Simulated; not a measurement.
**GaN (P6_3mc): V_Ga-H, q = −1**

How does the lattice of GaN (P6_3mc) respond to V_Ga-H at charge −1, and which states lie at the filling edge? The model is a cell of 72 host atoms with 1 Ga taken out and 1 H put in.

Main program and level: unnamed code; plane-wave PAW DFT, r2SCAN and HSE06; relaxation and single points of a defect supercell at fixed charge in a uniform background.

Most raw output is cut from this account.

**1. The starting structure**

The cell holds 72 atoms: 35 Ga, 36 N and 1 H. Cell: a = 9.550 Å, b = 9.550 Å, c = 10.368 Å, α = 90.0°, β = 90.0°, γ = 120.0°. It derives from GaN (space group P6_3mc). Nearest the centre at fractional (0.444, 0.556, 0.500): H72 at 0.92 Å, N11 at 1.95 Å, N42 at 1.95 Å, N34 at 1.95 Å, N39 at 1.95 Å, Ga13 at 3.18 Å, Ga44 at 3.18 Å, Ga36 at 3.18 Å. The cell carries charge −1.

Coordinates:

Known beforehand: the electronic dielectric constant, (5.83, 5.83, 6.02), and the static one, (10.10, 10.10, 11.19), computed on the host (DFPT, PBEsol).

The cell's shortest repeat is 9.5 Å.

Spin is on, and the cell's moment is fixed at 1 μB.

**2. Relaxation, r2SCAN**

Each atom starts 0.05 Å or so off its site in a random direction: a symmetric start keeps its symmetry, and would miss off-centre moves and Jahn–Teller distortions. Forces are taken at one point at (¼, ¼, ¼). The cell holds 1 electron more than the neutral one, with a uniform background that keeps it neutral on the whole. The electron count is odd, so at least one spin is unpaired; this run locks the moment at 1 μB.

Input file qm1_M1.relax/input.yaml:

```yaml
crystal:
  lattice:
    - [3.18327261, 0.0, 0.0]
    - [-1.5916363, 2.75679494, 0.0]
    - [0.0, 0.0, 5.18383173]
  atoms:
    - { symbol: Ga, position: [0.666667, 0.333333, 0.499106] }
    - { symbol: Ga, position: [0.333333, 0.666667, 0.999106] }
    - { symbol: "N", position: [0.666667, 0.333333, 0.875894] }
    - { symbol: "N", position: [0.333333, 0.666667, 0.375894] }
  supercell: [3, 3, 2]
  defects:
    - { vacancy: 33 }
    - { interstitial: { symbol: H, position: [0.496837, 0.660341, 0.470503] } }
total_charge: -1
basis:
  ecutwfc: 500
  xc_grid: 2
hamiltonian:
  xc: r2scan
  pseudopotentials: { kind: paw, paw: { folder: soft_1 } }
kpoints:
  mp_grid: { grid: [1, 1, 1], shift: [0.25, 0.25, 0.25] }
magnetization:
  spin_polarized: true
  initial_magnetization: 1
  spin_locking: { lock_magnetization: hard }
scf:
  occupations: { method: fixed }
  max_iter: 100
output:
  forces: true
  charged_corrections:
    epsilon: [5.83, 5.83, 6.02]
    static_epsilon: [10.1, 10.1, 11.19]
    defect_position: [0.444444, 0.555556, 0.499553]
relax:
  f_tol: 0.02
  max_steps: 60
  random_displacement: { amplitude: 0.05, seed: 829 }
checkpoint:
  write: "../qm1_M1.relax.run"
  compress: false
  write_wavefunctions: true
  write_every: 100000
```

Started as:

```sh
$ dft run input.yaml --threads 32 --pin off --max-ram 84787MiB --backend cuda --events-out ev --progress --plain --runs-dir out --max-vram 78GiB
```

Elapsed: 18 s, on 1 × NVIDIA GB200 with 32 threads of Arm Neoverse V2, shared host; peak memory 2.3 GiB; 52 s of CPU time.

Relaxation path:

| step | energy less that of the first step (eV) | largest force component (eV/Å) |
| --- | --- | --- |
| 1 | 0.0000 | 2.2169 |
| 2 | -1.7791 | 0.9674 |
| 3 | -2.3066 | 0.3853 |
| 4 | -2.3126 | 0.1796 |
| 5 | -2.3215 | 0.0762 |
| 6 | -2.3218 | 0.0227 |
| 7 | -2.3217 | 0.0230 |
| 8 | -2.3218 | 0.0226 |
| 9 | -2.3216 | 0.0244 |
| 10 | -2.3218 | 0.0045 |

Relaxation steps 7, 9 were tried and not accepted.

The atoms that moved most (Å, from the sites as typed, ahead of the random displacement):

| atom | dx | dy | dz | length |
| --- | --- | --- | --- | --- |
| N34 | 0.161 | -0.086 | -0.065 | 0.194 |
| N11 | -0.109 | -0.055 | -0.053 | 0.133 |
| N39 | 0.019 | 0.012 | 0.083 | 0.086 |
| Ga13 | 0.049 | 0.025 | -0.046 | 0.072 |
| H72 | -0.045 | 0.045 | -0.005 | 0.063 |
| N42 | -0.009 | 0.040 | -0.023 | 0.047 |
| Ga36 | -0.030 | 0.022 | -0.025 | 0.045 |
| Ga2 | 0.002 | 0.041 | -0.005 | 0.041 |

The largest force component ends at 0.0045 eV/Å, within the tolerance of 0.02 eV/Å. The energy fell by 2.32 eV, counted from the randomly displaced start.

The atoms nearest to the centre after the run:

| atom | distance (Å) |
| --- | --- |
| H72 | 0.963 |
| N42 | 1.992 |
| N39 | 2.038 |
| N11 | 2.078 |
| N34 | 2.138 |
| Ga13 | 3.109 |
| Ga36 | 3.136 |
| Ga10 | 3.145 |
| Ga2 | 3.146 |
| Ga44 | 3.150 |
| Ga9 | 3.158 |
| Ga26 | 3.175 |
| Ga57 | 3.177 |
| Ga40 | 3.182 |
| Ga65 | 3.182 |
| Ga33 | 3.184 |

Neighbours of the added atoms: H72: N42 1.03, Ga41 2.44, Ga40 2.48 Å.

**3. Levels and charges at this geometry**

The relaxed structure is kept and the sampling changed to a 2×2×2 shifted mesh. This run also reports how far each state near the gap is spread, and the spin density at the nuclei.

The sampling is now a 2×2×2 shifted mesh.

Input file qm1_M1.semi/input.yaml:

```yaml
crystal:
  checkpoint: "../qm1_M1.relax.run"
  host: checkpoint
total_charge: -1
basis:
  ecutwfc: 500
  xc_grid: 2
hamiltonian:
  xc: r2scan
  pseudopotentials: { kind: paw, paw: { folder: soft_1 } }
kpoints:
  mp_grid: { grid: [2, 2, 2], shift: [0.5, 0.5, 0.5] }
magnetization:
  spin_polarized: true
  initial_magnetization: 1
  spin_locking: { lock_magnetization: hard }
scf:
  occupations: { method: fixed }
  max_iter: 100
output:
  forces: true
  charged_corrections:
    epsilon: [5.83, 5.83, 6.02]
    static_epsilon: [10.1, 10.1, 11.19]
    defect_position: [0.444444, 0.555556, 0.499553]
  eigenvalues: true
  eigenstates: { localisation: true }
  efg: {}
checkpoint:
  read: "../qm1_M1.relax.run"
  write: "../qm1_M1.semi.run"
  compress: false
  write_wavefunctions: false
  write_every: 100000
```

The job ended after 9.1 s (1 × NVIDIA GB200 with 32 threads; peak memory 2.4 GiB; 2.1 min of CPU time).

Under r2SCAN at a 2×2×2 shifted mesh the largest force component on this structure is 0.10 eV/Å.

From eigenstates.tsv, first k-point; energies on the run's zero. The participation number counts the atoms that a state is spread over, of 72; bands count from 0.

| spin | band | energy (eV) | occupation | participation | largest share on | share |
| --- | --- | --- | --- | --- | --- | --- |
| down | 312 | 8.566 | 1.00 | 45.4 | N32 | 0.04 |
| down | 313 | 8.597 | 1.00 | 37.0 | N11 | 0.06 |
| down | 314 | 8.744 | 1.00 | 41.4 | N11 | 0.06 |
| down | 315 | 8.833 | 1.00 | 41.9 | N39 | 0.05 |
| down | 316 | 9.107 | 1.00 | 9.4 | N11 | 0.25 |
| down | 317 | 9.677 | 1.00 | 4.9 | N39 | 0.38 |
| down | 318 | 10.080 | 0.00 | 3.8 | N34 | 0.48 |
| down | 319 | 13.083 | 0.00 | 68.1 | N24 | 0.02 |
| down | 320 | 13.835 | 0.00 | 60.5 | N62 | 0.03 |
| down | 321 | 13.928 | 0.00 | 60.4 | N35 | 0.03 |
| down | 322 | 14.126 | 0.00 | 63.6 | Ga25 | 0.02 |
| up | 313 | 8.543 | 1.00 | 43.4 | N32 | 0.04 |
| up | 314 | 8.583 | 1.00 | 40.0 | N39 | 0.06 |
| up | 315 | 8.720 | 1.00 | 39.6 | N11 | 0.07 |
| up | 316 | 8.828 | 1.00 | 38.8 | N11 | 0.07 |
| up | 317 | 9.032 | 1.00 | 7.4 | N11 | 0.34 |
| up | 318 | 9.444 | 1.00 | 3.6 | N39 | 0.51 |
| up | 319 | 13.064 | 0.00 | 68.2 | N24 | 0.02 |
| up | 320 | 13.813 | 0.00 | 60.1 | N62 | 0.02 |
| up | 321 | 13.902 | 0.00 | 60.0 | N35 | 0.03 |
| up | 322 | 14.123 | 0.00 | 63.5 | Ga25 | 0.02 |
| up | 323 | 14.160 | 0.00 | 62.6 | Ga69 | 0.02 |

Under r2SCAN at the first k-point of a 2×2×2 shifted mesh, the highest filled state is spin down, spread over 5 of 72 atoms, and the lowest empty one, 0.40 eV above it, is spin down, spread over 4 of 72 atoms.

The largest moments in the atoms' spheres: N34 0.43, N11 0.16, N58 0.08, N39 0.05, N27 0.02, N35 0.01 μB.

Isotropic hyperfine couplings from the contact spin densities (Fermi contact term with core polarisation, no dipolar part), the largest:

| atom | isotope | distance from the centre (Å) | contact spin density (e/Å³) | A (MHz) |
| --- | --- | --- | --- | --- |
| Ga57 | 69Ga | 3.18 | -0.757 | -120.7 |
| Ga26 | 69Ga | 3.18 | -0.568 | -90.6 |
| Ga33 | 69Ga | 3.18 | -0.549 | -87.5 |
| Ga10 | 69Ga | 3.15 | -0.453 | -72.2 |
| Ga2 | 69Ga | 3.15 | -0.266 | -42.4 |
| Ga9 | 69Ga | 3.16 | -0.256 | -40.7 |
| N34 | 14N | 2.14 | 0.764 | 36.6 |
| Ga49 | 69Ga | 5.51 | -0.108 | -17.1 |
| N11 | 14N | 2.08 | 0.278 | 13.3 |
| Ga44 | 69Ga | 3.15 | -0.0785 | -12.5 |

**4. Relaxing the atoms, HSE06**

A change of functional changes the forces, most of all where a carrier localises, so the structure is relaxed again under HSE06.

The sampling is now one point at (¼, ¼, ¼).

Input file qm1_M1.hrelax/input.yaml:

```yaml
crystal:
  checkpoint: "../qm1_M1.relax.run"
  host: checkpoint
total_charge: -1
basis:
  ecutwfc: 420
  xc_grid: 2
hamiltonian:
  xc: hse06
  pseudopotentials: { kind: paw, paw: { folder: soft_1 } }
kpoints:
  mp_grid: { grid: [1, 1, 1], shift: [0.25, 0.25, 0.25] }
magnetization:
  spin_polarized: true
  initial_magnetization: 1
  spin_locking: { lock_magnetization: hard }
scf:
  occupations: { method: fixed }
  max_iter: 100
output:
  forces: true
  charged_corrections:
    epsilon: [5.83, 5.83, 6.02]
    static_epsilon: [10.1, 10.1, 11.19]
    defect_position: [0.444444, 0.555556, 0.499553]
relax:
  f_tol: 0.03
  max_steps: 40
  escape_saddle: false
checkpoint:
  write: "../qm1_M1.hrelax.run"
  compress: false
  write_wavefunctions: true
  write_every: 100000
```

Wall time 43 s (1 × NVIDIA GB200 with 32 threads); peak memory 2.7 GiB.

Step by step:

| step | energy less that of the first step (eV) | largest force component (eV/Å) |
| --- | --- | --- |
| 1 | 0.0000 | 0.4494 |
| 2 | -0.0247 | 0.2664 |
| 3 | -0.0328 | 0.0720 |
| 4 | -0.0339 | 0.0090 |

The atoms that moved most (Å):

| atom | dx | dy | dz | length |
| --- | --- | --- | --- | --- |
| N34 | 0.032 | -0.023 | -0.017 | 0.043 |
| Ga33 | -0.003 | 0.001 | -0.036 | 0.036 |
| Ga26 | -0.005 | -0.028 | 0.010 | 0.031 |
| N11 | 0.027 | 0.011 | 0.006 | 0.030 |
| Ga57 | 0.024 | 0.011 | 0.010 | 0.029 |
| H72 | -0.027 | 0.005 | 0.001 | 0.028 |
| Ga10 | 0.011 | -0.011 | -0.009 | 0.018 |
| Ga2 | -0.003 | 0.013 | -0.004 | 0.014 |

The largest force component ends at 0.0090 eV/Å, within the tolerance of 0.03 eV/Å. The energy fell by 0.03 eV.

Neighbours of the ideal centre at the end:

| atom | distance (Å) |
| --- | --- |
| H72 | 0.970 |
| N42 | 1.995 |
| N39 | 2.043 |
| N11 | 2.048 |
| N34 | 2.181 |
| Ga13 | 3.104 |
| Ga10 | 3.134 |
| Ga2 | 3.137 |
| Ga36 | 3.140 |
| Ga9 | 3.151 |
| Ga44 | 3.151 |
| Ga65 | 3.183 |
| Ga40 | 3.185 |
| Ga41 | 3.190 |

Neighbours of the added atoms: H72: N42 1.03, Ga41 2.42, Ga40 2.48 Å.

**5. Single point on the relaxed structure**

This run also reports how far each state near the gap is spread, and the spin density at the nuclei.

Input file qm1_M1.hyb/input.yaml:

```yaml
crystal:
  checkpoint: "../qm1_M1.hrelax.run"
  host: checkpoint
total_charge: -1
basis:
  ecutwfc: 420
  xc_grid: 2
hamiltonian:
  xc: hse06
  pseudopotentials: { kind: paw, paw: { folder: soft_1 } }
kpoints:
  mp_grid: { grid: [1, 1, 1], shift: [0.25, 0.25, 0.25] }
magnetization:
  spin_polarized: true
  initial_magnetization: 1
  spin_locking: { lock_magnetization: hard }
scf:
  occupations: { method: fixed }
  max_iter: 100
output:
  forces: true
  charged_corrections:
    epsilon: [5.83, 5.83, 6.02]
    static_epsilon: [10.1, 10.1, 11.19]
    defect_position: [0.444444, 0.555556, 0.499553]
  eigenvalues: true
  eigenstates: { localisation: true }
  efg: {}
checkpoint:
  read: "../qm1_M1.hrelax.run"
  write: "../qm1_M1.hyb.run"
  compress: false
  write_wavefunctions: false
  write_every: 100000
```

The job ended after 18 s (1 × NVIDIA GB200 with 32 threads; peak memory 2.8 GiB).

Under HSE06 at one point at (¼, ¼, ¼), the highest filled state is spin down, spread over 5 of 72 atoms, and the lowest empty one, 1.44 eV above it, is spin down, spread over 2 of 72 atoms.

The largest moments in the atoms' spheres: N34 0.60, N58 0.06, N11 0.05, N27 0.03, N39 0.02, N59 0.01 μB.

Contact couplings A = (2/3) μ0 ge μB gN μN ρs / (2S h), for each element's most abundant magnetic isotope:

| atom | isotope | distance from the centre (Å) | contact spin density (e/Å³) | A (MHz) |
| --- | --- | --- | --- | --- |
| Ga57 | 69Ga | 3.20 | -0.773 | -123.3 |
| Ga26 | 69Ga | 3.20 | -0.664 | -105.8 |
| Ga33 | 69Ga | 3.21 | -0.611 | -97.5 |
| N34 | 14N | 2.18 | 0.732 | 35.0 |
| Ga10 | 69Ga | 3.13 | -0.216 | -34.4 |

From the caveats of place-levels on the HSE06 run of this state at one point at (¼, ¼, ¼), each cut to its opening words:

- charge −1 (1 μB): how wide its charge is, is not read beside other atoms or cores, and a band state would take no correction
- charge −1 (1 μB): flagged: stability check not made

**6. Summary of results**

```json
{
  "charge": "−1",
  "total moment": "1.00 μB, locked in the input",
  "energy gained in the first finished relaxation of this state as set up": "2.32 eV, from the start as set up",
  "largest displacement from the places given at the start (HSE06)": "0.24 Å, counted against the far atoms",
  "atoms nearest to the centre (HSE06)": "H 0.97, N 1.99, N 2.04, N 2.05, N 2.18, Ga 3.10, Ga 3.13, Ga 3.14, Ga 3.14, Ga 3.15, Ga 3.15 Å",
  "correction by place-levels, image charge and alignment (HSE06)": "0.50 eV",
  "highest filled state at the first k-point (r2SCAN, 2×2×2 shifted mesh)": "spin down, spread over 5 of 72 atoms",
  "lowest empty state at the first k-point (r2SCAN, 2×2×2 shifted mesh)": "0.40 eV above it, spin down, spread over 4 of 72 atoms",
  "largest moment in an atom's sphere (r2SCAN, 2×2×2 shifted mesh)": "0.43 μB on N34, 2.1 Å from the centre",
  "largest contact hyperfine coupling (r2SCAN, 2×2×2 shifted mesh)": "-121 MHz (69Ga, Ga57)",
  "highest filled state at the first k-point (HSE06, one point at (¼, ¼, ¼))": "spin down, spread over 5 of 72 atoms",
  "lowest empty state at the first k-point (HSE06, one point at (¼, ¼, ¼))": "1.44 eV above it, spin down, spread over 2 of 72 atoms",
  "largest moment in an atom's sphere (HSE06, one point at (¼, ¼, ¼))": "0.60 μB on N34, 2.2 Å from the centre",
  "largest contact hyperfine coupling (HSE06, one point at (¼, ¼, ¼))": "-123 MHz (69Ga, Ga57)"
}
```

**Reading.** At charge −1 the cell relaxes by 2.32 eV from its start (a figure that depends in part on that start) in its first finished relaxation; after the last one (HSE06) atoms stand up to 0.24 Å from the places given at the start; at the first k-point (r2SCAN, 2×2×2 shifted mesh) the highest filled state is spread over 5 of 72 atoms and the lowest empty one lies 0.40 eV above it. place-levels (HSE06) holds charge −1 at 1 μB, and puts (0/−1) at 1.26 eV and (−1/−2) at 1.81 eV above the valence top, with a gap of 3.20 eV. The energy fell by 2.322 eV from the randomly displaced start; against the sites as typed, N34 ends farthest off, by 0.19 Å. Under HSE06, from the first step to the last the energy fell by 0.034 eV, and the largest move was 0.043 Å (N34). Keep in mind (HSE06 results): one k-point off the zone centre stands for the whole zone.

[Logs are printed without paths, hosts, clocks, repeated set-up lines and the standing remarks that a program may print on its own settings, such as how far it seeks lower states.]

[Hosts, paths, dates, database ids (printed as entryN), source tags and the programs' standing remarks are cut or masked in the printed files.]

[A defect's name tells the site on which it was built; relaxed atoms can leave that site.]

[For some hosts the program warned that the k-mesh of the response run may be too coarse for force constants and the static dielectric constant; such warnings are not shown here.]
